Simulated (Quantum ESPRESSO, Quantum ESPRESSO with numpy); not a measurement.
# AlP: |S| of electrons against n = N_ionised, fitted and tested on a withheld row

System: AlP, 2 Al and 2 P in the cell, space group P6_3mc. Cell as run: a = 3.830, b = 3.830, c = 6.290 Å, angles 90.0, 90.0, 120.0°, 4 atoms. From the study “AlP: polar coupling, polarons and model mobilities”.

Method: DFT LDA, scalar-relativistic, plane waves, PseudoDojo norm-conserving pseudopotentials (Quantum ESPRESSO 7.5). Settings shared by all rows: cutoff 48 Ry, fixed occupations. The relaxation-time mobilities include in-scattering, computed again from the inputs after a first pass without it. The continuum model cannot tell whether a carrier traps itself on a few atoms, as holes do in many halides and oxides. Two models stand side by side: the polaron model dresses the carrier and counts polar modes alone, while the relaxation-time model keeps the bare mass and adds acoustic and impurity scattering, so their mobilities need not agree. Hellwarth's formula also reads low where kT is well under the phonon energy, by about 3kT/2ħω. These are closed-form models on parabolic, isotropic bands, good for trends.

Parabolic valleys; elastic rates added, polar scattering with in-scattering (Rode's ladder).

Computed values, one withheld:

```
n = N_ionised (cm⁻³)  |S| of electrons (μV/K)
            1.000e15                     1045
            1.000e16                      849
            1.000e17                      661
            1.000e18                        ?
            1.000e19                      303
            1.000e20                      128
```

**Question.** Fit the rows given and predict the |S| of electrons at n = N_ionised = 1.000e18 cm⁻³.

**Law.** For a non-degenerate semiconductor the Seebeck coefficient moves by (k/e) ln 10 = 198 μV/K for each decade of carriers, a straight line in log10 n. Only rows with |S| over 200 μV/K (a picked bound, near the onset of degeneracy) and past any maximum of |S| are used. In symbols, S = c0 + c1 log10 n, with |S| of electrons in μV/K.

**Fit.** Least squares on 4 rows: the means are 16.75 for log10 n and 714.5 for the value; the sums about the means are Sxx = 8.75 and Sxy = -1618.5. So c1 = Sxy/Sxx = -184.97 and c0 = 714.5 − c1 × 16.75 = 3812.77.

```
n = N_ionised (cm⁻³)  log10 n  computed     fit  computed − fit
            1.000e15       15      1045  1038.2             6.8
            1.000e16       16       849   853.2            -4.2
            1.000e17       17       661   668.3            -7.3
            1.000e19       19       303   298.3             4.7
```

The slope is -185 μV/K a decade, 93 % of the non-degenerate 198.

**Prediction.** At n = N_ionised = 1.000e18 cm⁻³, log10 n = 18, so the law predicts 483.3 μV/K. The computed value is 484 μV/K, within one unit of its last digit of the prediction. The row lies between fitted rows, so this is an interpolation. The miss is of the size of the rounding of the printed values.

Measured cost of this study's runs, whether or not they are used above (LDA, AlP, 4 atoms, cutoff 48 Ry), on shared hosts:

| program | run | k-mesh | dense mesh | hardware | runs | wall time |
| --- | --- | --- | --- | --- | --- | --- |
| Quantum ESPRESSO's pw.x | SCF | 6×6×4 | – | 4 MPI ranks of Arm Neoverse V1 | 1 | 4.8 s |
| Quantum ESPRESSO's pw.x | cell relaxation | 9×9×4 | – | 4 MPI ranks of Arm Neoverse V1 | 1 | 40 s |
| Quantum ESPRESSO's pw.x | SCF | 9×9×4 | – | 4 MPI ranks of Arm Neoverse V1 | 1 | 8.2 s |
| Quantum ESPRESSO's pw.x | states at fixed density | 18×18×10 | 18×18×10 | 4 MPI ranks of Arm Neoverse V1 | 1 | 38 s |
| Quantum ESPRESSO's pw.x | bands at fixed density | – | – | 4 MPI ranks of Arm Neoverse V1 | 10 | 1.7 to 37 s each |
| Quantum ESPRESSO's pw.x | relaxation of atoms | 6×6×4 | – | 4 MPI ranks of Arm Neoverse V1 | 6 | 4.9 to 47 s each |
| Quantum ESPRESSO's ph.x | phonons by linear response | 9×9×4 | – | 4 MPI ranks of Arm Neoverse V1 | 1 | 1.8 min |
| Quantum ESPRESSO's dynmat.x | zone-centre modes, IR and Raman | 9×9×4 | – | 1 thread of Arm Neoverse V1 | 3 | 0.47 s each |

Each time is that of one step. Some steps read the files of earlier runs, which need not all be listed here.

[Launcher and loader lines and one remark on files are left out of these logs.]

[Logs are printed without paths, hosts, clocks, repeated set-up lines and the standing remarks that a program may print on its own settings, such as how far it seeks lower states.]

[Hosts, paths, dates, database ids (printed as entryN), source tags and the programs' standing remarks are cut or masked in the printed files.]
